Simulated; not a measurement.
# Bands by layer and vacuum level of the (111) face of rock-salt LaSe (12-atom slab)

Aim: the bands that angle-resolved photoemission would see on the (111) face of rock-salt LaSe (12-atom slab), and the vacuum level.

Method: DFT, PBEsol+U, plane-wave PAW, default files, scalar-relativistic.

## Step 1: The structure

It takes space group Fm-3m (No. 225, cubic). The conventional cell has a = 6.060 Å, b = 6.060 Å, c = 6.060 Å, α = 90.00°, β = 90.00°, γ = 90.00°. La has 6 Se at 3.03 Å nearest. Se has 6 La at 3.03 Å nearest. Farther neighbours and most contacts between anions are not listed.

## Step 2: The crystal that the slab is cut from

The crystal itself, as given and without relaxation, is the reference for what the surface changes.

input.yaml reads:

```yaml
crystal:
  lattice:
    - [0.0, 3.03, 3.03]
    - [3.03, 0.0, 3.03]
    - [3.03, 3.03, 0.0]
  atoms:
    - { symbol: La, position: [0.0, 0.0, 0.0] }
    - { symbol: Se, position: [0.5, 0.5, 0.5] }
kpoints:
  mp_grid: { grid: [6, 6, 6] }
scf:
  occupations: { method: fermi_dirac, width: 0.02 }
  n_extra_bands: 4
hamiltonian:
  xc: pbesol
  pseudopotentials: { kind: paw }
  hubbard:
    projectors: ortho-atomic
    sites: [{ species: La, l: f, u_eff: 6 }]
output:
  forces: true
  stress: true
```

Started as:

```sh
dft run input.yaml --threads 4 --pin off --max-ram 14336MiB --backend cpu --events-out ev --progress --plain --runs-dir out
```

Numbers of over 12 decimals in the logs are rounded to 6 here.

What it wrote:

```text
scf.n_extra_bands = 4 over 14 filled bands (N_el = 27.0): the run solves 18 bands
Engine: dft, aarch64-unknown-linux-gnu
Pseudopotentials: kind: paw
Pseudopotential: La, paw, valence charge 11, recommended cutoff 420 eV (normal), La.paw
Pseudopotential: Se, paw, valence charge 16, recommended cutoff 420 eV (normal), Se.paw
Functional definition: PBEsol
  exchange = pbesol_x
  correlation = pbesol_c
Crystal: 2 atoms, lattice volume = 55.636 Å³
Basis set: ecut = 420 eV, 1067 PW (Γ), exchange–correlation on 60×60×60 points (8 copies of the dense FFT grid, shifted against one another)
Bands: 18, of which v1, the nominal top of the filled ones, is band 14 counted from 1 (13 counted from 0)
Symmetry: 48 space group operations
Space group: Fm-3m (ITA 225), of the structure as read, at distance tolerance 3.8e-5 Å
k-points: 16 of 216
Non-local potential: La, projectors of the file, l = 0: 3, l = 1: 2, l = 2: 2, l = 3: 3
Non-local potential: Se, projectors of the file, l = 0: 2, l = 1: 2, l = 2: 3, l = 3: 1
PAW form: soft (Blöchl's): semilocal exchange-correlation on the pseudo side does not see the compensation charge
PAW frozen core: La, regenerated for the run's functional, and the local potential with it (the file was generated under x = pbe(κ = 0.804, μ = 0.219515), c = pbe(β = 0.066725))
PAW frozen core: Se, regenerated for the run's functional, and the local potential with it (the file was generated under x = pbe(κ = 0.804, μ = 0.219515), c = pbe(β = 0.066725))
PAW one-centre angular grid: La, 590 points (default); XC on 64 Gauss nodes
PAW one-centre angular grid: Se, 590 points (default); XC on 64 Gauss nodes
Initial density: superposition of atomic densities (chi_scale 0.1, normalization cell, long waves kept (reshape's long-wave potential 0.00 eV rms))
Initial wavefunctions: pseudopotential atomic-orbital guess
Functional: x = pbesol(κ = 0.804, μ = 0.123457), c = pbesol(β = 0.046)
SCF iter   1: F=—  HF=-11589.997118 eV  |F-HF|=—  |Δ(HF+E_count)|=         —  Δρ=5.02e-2  dr2=2.51e0  ethr=3.10e-3  ⟨swp⟩=4.2  Hψ=1154  notcnv=0
preconditioner: auto → none  [insulator: Δε(μ)=0.126 eV  Ē_g=12.401 eV  σ=0.020 eV  W_gap=0.73  n_scr=14 (ndim 8)  ℏωp=19.3 eV  f_vac=0.000  D(μ)=0.75/eV (n_scr^D=0)  ε∞_Penn≈3.4]
SCF iter   2: F=—  HF=-11589.211364 eV  |F-HF|=—  |Δ(HF+E_count)|=   7.86e-1  Δρ=2.20e-2  dr2=3.12e-1  ethr=3.10e-3  ⟨swp⟩=4.4  Hψ=799  notcnv=0  defer=4
SCF iter   3: F=—  HF=-11589.089337 eV  |F-HF|=—  |Δ(HF+E_count)|=   1.22e-1  Δρ=1.03e-2  dr2=3.22e-2  ethr=1.16e-3  ⟨swp⟩=4.4  Hψ=695  notcnv=0  defer=4
SCF iter   4: F=—  HF=-11589.074083 eV  |F-HF|=—  |Δ(HF+E_count)|=   1.53e-2  Δρ=7.55e-4  dr2=6.42e-4  ethr=1.19e-4  ⟨swp⟩=3.9  Hψ=596  notcnv=0  defer=4
SCF iter   5: F=—  HF=-11589.073791 eV  |F-HF|=—  |Δ(HF+E_count)|=   2.92e-4  Δρ=1.32e-4  dr2=1.16e-5  ethr=2.38e-6  ⟨swp⟩=2.4  Hψ=580  notcnv=0  defer=4
SCF iter   6: F=—  HF=-11589.073796 eV  |F-HF|=—  |Δ(HF+E_count)|=   4.91e-6  Δρ=4.17e-5  dr2=1.75e-6  ethr=4.31e-8  ⟨swp⟩=2.0  Hψ=506  notcnv=0  defer=4
SCF iter   7: F=-11589.073796 eV  HF=-11589.073796 eV  |F-HF|=2.97e-8  |Δ(HF+E_count)|=   1.75e-7  Δρ=4.34e-6  dr2=1.64e-8  ethr=3.70e-10  ⟨swp⟩=3.7  Hψ=1233  notcnv=0
SCF 1 converged in 7 iterations: F = -11589.073796 eV  dr2 = 1.64e-8
  greatest PAW one-centre occupation: 1.000 electrons in one spin orbital (limit 2), on the Se atom at site 1 (counted from 0), in its partial waves of l = 2
SCF converged after 7 iterations
Free energy (F): -11589.073796 eV
Harris-Foulkes:  -11589.073796 eV  (|F-HF|=2.97e-8)
Internal energy: -11589.072962 eV  (E = F + TS)
E sigma→0 (E₀):  -11589.073379 eV
Entropy (-TS):   -0.000834 eV (-0.417 meV/atom)
Fermi energy:    12.316473 eV
--- Per-component energies (eV) ---
  E_band       = -381.209242
  E_kinetic    = 313.521578
  E_local      = -2811.807569  (includes V_loc(G=0)·N_el)
  E_nonlocal   = -498.550735
  E_hartree    = 1354.279120
  E_xc         = -243.808287
  E_vxc        = -248.133298  (∫ρ·V_xc dr)
  E_hubbard    = 0.288901  (on-site DFT+U / exact-exchange correction)
  E_vhub       = 0.286421  (the Hubbard potential's part of the band-sum identity)
  E_paw        = -7194.834320  (= ΣΔE_a)
  E_vpaw       = 154.913158  (= ΣTr[D̂ρ^β])
  E_aug_tail   = -0.000626  (compensation charges beyond the density's cutoff)
  E_ewald      = -2509.338985
  E_core_change = 1.177960  (= ΣΔE_core)
  E_smearing   = -0.000834  (= −TS)
  E_closure    = -0.000000  (closes the sum)
  Σ components = -11589.073796   (vs F -11589.073796, Δ=0.00e0)
--- Forces (eV/Å), atoms counted from 1 ---
  atom   1  La    -0.00000000     0.00000000    -0.00000000
  atom   2  Se     0.00000000    -0.00000000    -0.00000000
  max |Σ_I F_I| component: 2.09e-29 eV/Å
--- Stress (GPa, compression-positive) ---
        0.120529      -0.000000       0.000000
       -0.000000       0.120529       0.000000
       -0.000000       0.000000       0.120529
  P = ⅓ Tr σ = 0.1205 GPa (1.205 kbar)
Occupation matrices written to <dir>
```

The job ended after 0.66 s (4 threads of Arm Neoverse V1, shared host; peak memory 0.35 GiB).

Reading the cycles: dr2 is the Hartree energy of the density residual (eV), the measure of convergence; HF is the Harris–Foulkes estimate of the energy, which meets the free energy F at convergence.

This step gave:

```yaml
free_energy: -11589.0738 eV
energy_at_zero_smearing: -11589.0734 eV
smearing_term_ts: 8.34e-4 eV
fermi_energy: 12.32 eV
symmetry_operations: 48
pressure: 0.1205 GPa
```

The run ends at a pressure of 0.12 GPa.

## Step 3: Relaxing the atoms

System of this step: LaSe. The cell holds 12 atoms: 6 La and 6 Se. Cell: a = 4.285 Å, b = 4.285 Å, c = 33.243 Å, α = 90.0°, β = 90.0°, γ = 60.0°. It derives from LaSe. How the cell was made: stoichiometric; faces unlike. Regions: L1, 1 atom (1 La); L2, 1 atom (1 Se); L3, 1 atom (1 La); mid, 2 atoms (1 Se and 1 La); rest, 7 atoms (4 Se and 3 La). Vacuum lies along c.

Levels and vacuum steps follow bond lengths, so the atoms are relaxed first. 5 atoms are held to stand for the bulk. A dipole correction cancels the field between unlike faces.

input.yaml reads:

```yaml
crystal:
  lattice:
    - [4.285067094, 0.0, 0.0]
    - [2.142533547, 3.7109769603, 0.0]
    - [0.0, 0.0, 33.2430844721]
  atoms:
    - { symbol: La, position: [0.0, 0.0, 0.789429889] }
    - { symbol: Se, position: [0.666666667, 0.666666667, 0.736806273] }
    - { symbol: La, position: [0.333333333, 0.333333333, 0.684182656] }
    - { symbol: Se, position: [0.0, 0.0, 0.63155904] }
    - { symbol: La, position: [0.666666667, 0.666666667, 0.578935424] }
    - { symbol: Se, position: [0.333333333, 0.333333333, 0.526311808] }
    - { symbol: La, position: [0.0, 0.0, 0.473688192] }
    - { symbol: Se, position: [0.666666667, 0.666666667, 0.421064576] }
    - { symbol: La, position: [0.333333333, 0.333333333, 0.36844096] }
    - { symbol: Se, position: [0.0, 0.0, 0.315817344] }
    - { symbol: La, position: [0.666666667, 0.666666667, 0.263193727] }
    - { symbol: Se, position: [0.333333333, 0.333333333, 0.210570111] }
kpoints:
  mp_grid: { grid: [6, 6, 1] }
scf:
  occupations: { method: fermi_dirac, width: 0.02 }
  n_extra_bands: 11
hamiltonian:
  xc: pbesol
  pseudopotentials: { kind: paw }
  hubbard:
    projectors: ortho-atomic
    sites: [{ species: La, l: f, u_eff: 6 }]
output:
  forces: true
  write_potential: true
  volumetric_format: []
efield:
  axis: 3
  dipole_correction: true
relax:
  f_tol: 0.03
  max_steps: 45
  constraints: [{ sites: [7, 8, 9, 10, 11] }]
```

What it wrote:

```text
[...]
Crystal: 12 atoms, lattice volume = 528.624 Å³
Basis set: ecut = 420 eV, 10293 PW (Γ), exchange–correlation on 60×60×450 points (8 copies of the dense FFT grid, shifted against one another)
Bands: 92, of which v1, the nominal top of the filled ones, is band 81 counted from 1 (80 counted from 0)
Symmetry: 6 space group operations
[...]
k-points: 7 of 36 (time reversal used)
[...]
SCF iter   1: F=—  HF=-69534.317035 eV  |F-HF|=—  |Δ(HF+E_count)|=         —  Δρ=2.30e-2  dr2=3.64e1  ethr=3.10e-3  p=0.000 e·Å  D=2.85e-7 V/Å  ΔV_dip=-0.00 eV  dr2_dipole=4.57e1  V_vac-E_F(+/−)=5.85/5.85 eV  ⟨swp⟩=9.0  Hψ=2903  notcnv=0  defer=1
efield: sawtooth ramp at fractional position 0.9500 (placed from the atoms, in the widest stretch of the axis that holds none; the zero of the levels goes with the place), width 0.1000; the density the first Hamiltonian is built on has a dipole p = 0.000 e·Å; the dipole correction subtracts the counter field D = 2.85e-7 V/Å, which shifts the + side's vacuum level by -0.00 eV against the − side's; the planar-averaged density in the ramp window peaks in size at 2.9e-4 e/Å³
[...]
SCF iter   2: F=—  HF=-69539.981940 eV  |F-HF|=—  |Δ(HF+E_count)|=    5.66e0  Δρ=5.30e-2  dr2=6.97e2  ethr=3.10e-3  p=0.695 e·Å  D=2.38e-1 V/Å  ΔV_dip=-7.91 eV  dr2_dipole=1.19e3  V_vac-E_F(+/−)=-0.19/7.72 eV  ⟨swp⟩=9.4  Hψ=1821  notcnv=0  defer=25  recentre
[...]
SCF iter  13: F=-69531.604770 eV  HF=-69531.604781 eV  |F-HF|=1.05e-5  |Δ(HF+E_count)|=   1.39e-6  Δρ=4.57e-5  dr2=2.18e-5  ethr=1.39e-8  p=0.251 e·Å  D=8.59e-2 V/Å  ΔV_dip=-2.85 eV  dr2_dipole=1.51e-6  V_vac-E_F(+/−)=3.30/6.16 eV  ⟨swp⟩=12.7  Hψ=6231  notcnv=0
WARN: efield: at this solve's end the planar-averaged density reaches 2.77e-4 e/Å³ inside the ramp window [0.9199, 0.0801] (bound 1e-5 e/Å³); the window's nearer edge stands 4.34 Å from this solve's nearest atom along the axis. Its work functions, free energy, forces, stress, dipole, levels and responses can be off, and this figure does not tell by how much. The cell may have no vacuum along `efield.axis`. A short vacuum, a low `basis.ecutwfc` or `basis.ecutrho_ratio` and negative occupations (`scf.occupations.method`) can put density there. See the manual's quickstart, § The vacuum guard
SCF 1 converged in 13 iterations: F = -69531.604770 eV  dr2 = 2.18e-5
  Residual-converged pass: ⟨swp⟩=1.0  Hψ=672  notcnv=0  max |occ|·‖R‖ = 6.9e-9 eV (tolerance 1.0e-8 eV)  dr2=2.18e-5  dr2_onsite=1.38e-6  max |Δocc| = 4.4e-10
[...]
relax step   1: F+E_penalty+E_count = -69531.60477024 eV  Δ(F+E_penalty+E_count) = +0.000e0 eV  max|allowed force component| = 3.806e-1 eV/Å  Δτ_max = 0.0000 Å  (13 SCF iters, dr2 threshold 2.25e-5 eV, accepted)
[...]
iter 1 solved again at ethr=5.28e-4 eV; its pass at ethr=3.10e-3 eV (dr2=8.56e-1 eV) is discarded
SCF iter   1: F=—  HF=-69531.657970 eV  |F-HF|=—  |Δ(HF+E_count)|=         —  Δρ=3.59e-3  dr2=8.86e-1  ethr=5.28e-4  p=0.251 e·Å  D=8.59e-2 V/Å  ΔV_dip=-2.85 eV  dr2_dipole=4.31e-1  V_vac-E_F(+/−)=3.33/6.19 eV  ⟨swp⟩=1.7  Hψ=2427  notcnv=0  defer=18
efield: sawtooth ramp at fractional position 0.9500 (handed on by an earlier solve), width 0.1000; the density the first Hamiltonian is built on has a dipole p = 0.251 e·Å; the dipole correction subtracts the counter field D = 8.59e-2 V/Å, which shifts the + side's vacuum level by -2.85 eV against the − side's; the planar-averaged density in the ramp window peaks in size at 2.4e-4 e/Å³
[...]
SCF iter   2: F=—  HF=-69531.621132 eV  |F-HF|=—  |Δ(HF+E_count)|=   3.68e-2  Δρ=1.60e-3  dr2=1.99e-1  ethr=5.28e-4  p=0.247 e·Å  D=8.46e-2 V/Å  ΔV_dip=-2.81 eV  dr2_dipole=1.06e-1  V_vac-E_F(+/−)=3.33/6.15 eV  ⟨swp⟩=3.9  Hψ=827  notcnv=0  defer=18
[...]
SCF iter   9: F=-69531.605887 eV  HF=-69531.605896 eV  |F-HF|=8.83e-6  |Δ(HF+E_count)|=   6.36e-7  Δρ=1.39e-5  dr2=5.93e-6  ethr=5.59e-9  p=0.249 e·Å  D=8.54e-2 V/Å  ΔV_dip=-2.84 eV  dr2_dipole=4.22e-6  V_vac-E_F(+/−)=3.30/6.14 eV  ⟨swp⟩=11.6  Hψ=6203  notcnv=0
[...]
SCF 2 converged in 9 iterations: F = -69531.605887 eV  dr2 = 5.93e-6
relax step   2: F+E_penalty+E_count = -69531.60588718 eV  Δ(F+E_penalty+E_count) = -1.117e-3 eV  max|allowed force component| = 5.738e-1 eV/Å  Δτ_max = 0.1752 Å  (9 SCF iters, dr2 threshold 9.06e-6 eV, accepted)
SCF iter   1: F=—  HF=-69531.650882 eV  |F-HF|=—  |Δ(HF+E_count)|=         —  Δρ=1.80e-3  dr2=1.40e-1  ethr=1.37e-3  p=0.249 e·Å  D=8.54e-2 V/Å  ΔV_dip=-2.84 eV  dr2_dipole=5.23e-2  V_vac-E_F(+/−)=3.30/6.14 eV  ⟨swp⟩=4.6  Hψ=1137  notcnv=0  defer=19
[...]
SCF iter   8: F=-69531.638614 eV  HF=-69531.638616 eV  |F-HF|=2.01e-6  |Δ(HF+E_count)|=   1.17e-7  Δρ=8.66e-6  dr2=1.81e-6  ethr=1.27e-8  p=0.250 e·Å  D=8.56e-2 V/Å  ΔV_dip=-2.85 eV  dr2_dipole=5.97e-7  V_vac-E_F(+/−)=3.30/6.15 eV  ⟨swp⟩=13.0  Hψ=6697  notcnv=0
[...]
SCF 3 converged in 8 iterations: F = -69531.638614 eV  dr2 = 1.81e-6
relax step   3: F+E_penalty+E_count = -69531.63861379 eV  Δ(F+E_penalty+E_count) = -3.273e-2 eV  max|allowed force component| = 8.028e-2 eV/Å  Δτ_max = 0.0816 Å  (8 SCF iters, dr2 threshold 2.06e-5 eV, accepted)
[...]
relax step   4: F+E_penalty+E_count = -69531.63944453 eV  Δ(F+E_penalty+E_count) = -8.307e-4 eV  max|allowed force component| = 3.613e-2 eV/Å  Δτ_max = 0.0200 Å  (9 SCF iters, accepted)
SCF iter   1: F=—  HF=-69531.640163 eV  |F-HF|=—  |Δ(HF+E_count)|=         —  Δρ=1.53e-4  dr2=4.55e-4  ethr=5.56e-6  p=0.250 e·Å  D=8.56e-2 V/Å  ΔV_dip=-2.84 eV  dr2_dipole=2.53e-4  V_vac-E_F(+/−)=3.30/6.15 eV  ⟨swp⟩=2.9  Hψ=1028  notcnv=0  defer=20
[...]
SCF iter   8: F=-69531.639570 eV  HF=-69531.639570 eV  |F-HF|=8.34e-9  |Δ(HF+E_count)|=   8.89e-9  Δρ=7.90e-7  dr2=8.71e-9  ethr=6.17e-11  p=0.250 e·Å  D=8.56e-2 V/Å  ΔV_dip=-2.85 eV  dr2_dipole=4.27e-9  V_vac-E_F(+/−)=3.30/6.15 eV  ⟨swp⟩=10.6  Hψ=4843  notcnv=0
[...]
SCF 5 converged in 8 iterations: F = -69531.639570 eV  dr2 = 8.71e-9
relax step   5: F+E_penalty+E_count = -69531.63957048 eV  Δ(F+E_penalty+E_count) = -1.260e-4 eV  max|allowed force component| = 1.871e-3 eV/Å  Δτ_max = 0.0075 Å  (8 SCF iters, accepted)
NSCF: frozen V_eff on 7 k-points
the band table was solved once a step of the walk had ended and its energy, with any forces and stress, was formed, with the checks that follow a solve (2909 applications of the Hamiltonian). They found nothing against the state; the energy, forces and stress were not computed again (output.eigenvalues in the input reference)
WARN: The output density's exchange-correlation potential varies sharply where the density is thin. Do not read a vacuum level from v_tot or v_xc, or from such a field of the output density. On a cell that repeats whose density bears no net charge and no dipole along the vacuum's axis use v_es (v_loc + v_h of the components); under efield.dipole_correction with no amplitude use v_es + v_field, which holds any externa [...]
SCF converged after 8 iterations
Free energy (F): -69531.639570 eV
[...]
Internal energy: -69531.629841 eV  (E = F + TS)
E sigma→0 (E₀):  -69531.634706 eV
Entropy (-TS):   -0.009730 eV (-0.811 meV/atom)
Fermi energy:    5.898470 eV
Dipole field:    D = 0.085647 V/Å  (p = 0.250207 e·Å, saw-weighted, corrected)
Work function:   Φ+ = 3.2973 eV (in doubt: plateau slope 3.1e-2 eV/Å)   Φ− = 6.1498 eV
Levels:          The Fermi level and band energies are counted from a zero that moves with the ramp; work functions are not
Vacuum region:   at the solve's end the planar-averaged density reaches 2.58e-4 e/Å³ inside the ramp window [0.9199, 0.0801] (bound 1e-5 e/Å³)
[...]
--- Forces (eV/Å), atoms counted from 1 ---
  atom   1  La     0.00000000     0.00000000     0.00172797
  atom   2  Se    -0.00000000    -0.00000000    -0.00136766
  atom   3  La     0.00000000     0.00000000    -0.00131980
  atom   4  Se     0.00000000     0.00000000    -0.00014240
  atom   5  La    -0.00000000    -0.00000000     0.00187133
  atom   6  Se     0.00000000     0.00000000     0.00127575
  atom   7  La    -0.00000000    -0.00000000    -0.00169405
  atom   8  Se    -0.00000000    -0.00000000    -0.05744736
  atom   9  La     0.00000000     0.00000000     0.42273193
  atom  10  Se     0.00000000    -0.00000000     0.39943856
  atom  11  La    -0.00000000    -0.00000000    -2.28259289
  atom  12  Se     0.00000000     0.00000000     1.51729938
  max |Σ_I F_I| component: 2.19e-4 eV/Å
--- Band table (eV; the first three rows and the last of 7) ---
  k-point 0: bands = [... 77 lower, 5.0476, 5.2104, 5.7476, 5.7905, 5.7905, 5.9305, 6.1110, 6.1110, ... 7 higher]
  k-point 1: bands = [... 77 lower, 4.9868, 5.0862, 5.3547, 5.5142, 5.9827, 6.1873, 6.2112, 6.3211, ... 7 higher]
  k-point 2: bands = [... 77 lower, 4.5613, 4.9159, 4.9659, 5.5765, 5.8233, 6.4097, 6.7766, 7.0780, ... 7 higher]
  k-point 6: bands = [... 77 lower, 4.6904, 5.8041, 5.9559, 6.2499, 6.3692, 6.3791, 6.6657, 6.9651, ... 7 higher]
Occupation matrices written to <dir>
--- Relaxed structure (5 steps of the walk, 5 accepted, 0 SCFs on fresh bases) ---
  F+E_penalty+E_count = -69531.63957048 eV   max|allowed force component| = 1.871e-3 eV/Å
  atoms:
    - { symbol: La, position: [-2.285223437654189e-18, 0, 0.787838] }
    - { symbol: Se, position: [0.666667, 0.666667, 0.738188] }
    - { symbol: La, position: [0.333333, 0.333333, 0.686705] }
    - { symbol: Se, position: [9.896052621381321e-19, 0, 0.632248] }
    - { symbol: La, position: [0.666667, 0.666667, 0.578044] }
    - { symbol: Se, position: [0.333333, 0.333333, 0.526332] }
    - { symbol: La, position: [-1.3027952415064606e-19, 0, 0.473597] }
    - { symbol: Se, position: [0.666667, 0.666667, 0.421065] }
    - { symbol: La, position: [0.333333, 0.333333, 0.368441] }
    - { symbol: Se, position: [0.0, 0.0, 0.315817] }
    - { symbol: La, position: [0.666667, 0.666667, 0.263194] }
    - { symbol: Se, position: [0.333333, 0.333333, 0.210570] }
```

Elapsed: 87 s, on 4 threads; peak memory 1.6 GiB; 5.6 min of CPU time.

Relaxation path:

| step | energy less that of the first step (eV) | largest force component (eV/Å) |
| --- | --- | --- |
| 1 | 0.0000 | 0.3806 |
| 2 | -0.0011 | 0.5738 |
| 3 | -0.0338 | 0.0803 |
| 4 | -0.0347 | 0.0361 |
| 5 | -0.0348 | 0.0019 |

The run keeps the 6 symmetry operations that it works with, so distortions that break them were not tested.

The atoms that moved most (Å):

| atom | dx | dy | dz | length |
| --- | --- | --- | --- | --- |
| La3 | 0.000 | 0.000 | 0.084 | 0.084 |
| La1 | 0.000 | 0.000 | -0.053 | 0.053 |
| Se2 | 0.000 | 0.000 | 0.046 | 0.046 |
| La5 | 0.000 | 0.000 | -0.030 | 0.030 |
| Se4 | 0.000 | 0.000 | 0.023 | 0.023 |

This step gave:

```
free energy               : -69531.6396 eV
energy at zero smearing   : -69531.6347 eV
smearing term TS          : 0.009730 eV
Fermi energy              : 5.898 eV
symmetry operations       : 6
work function, upper face : 3.305 eV
work function, lower face : 6.144 eV
```

The relaxation ends 2.9 meV an atom lower, with a largest force component of 0.0019 eV/Å on the free atoms.

(Continued in part 2 of 4.)

[Logs are printed without paths, hosts, clocks, repeated set-up lines and the standing remarks that a program may print on its own settings, such as how far it seeks lower states.]

[Hosts, paths, dates, database ids (printed as entryN), source tags and the programs' standing remarks are cut or masked in the printed files.]

[Maps of the electrostatic potential energy from the program leave out the sawtooth potential of an applied field or a dipole correction, so their vacuum need not be flat; work functions include it.]
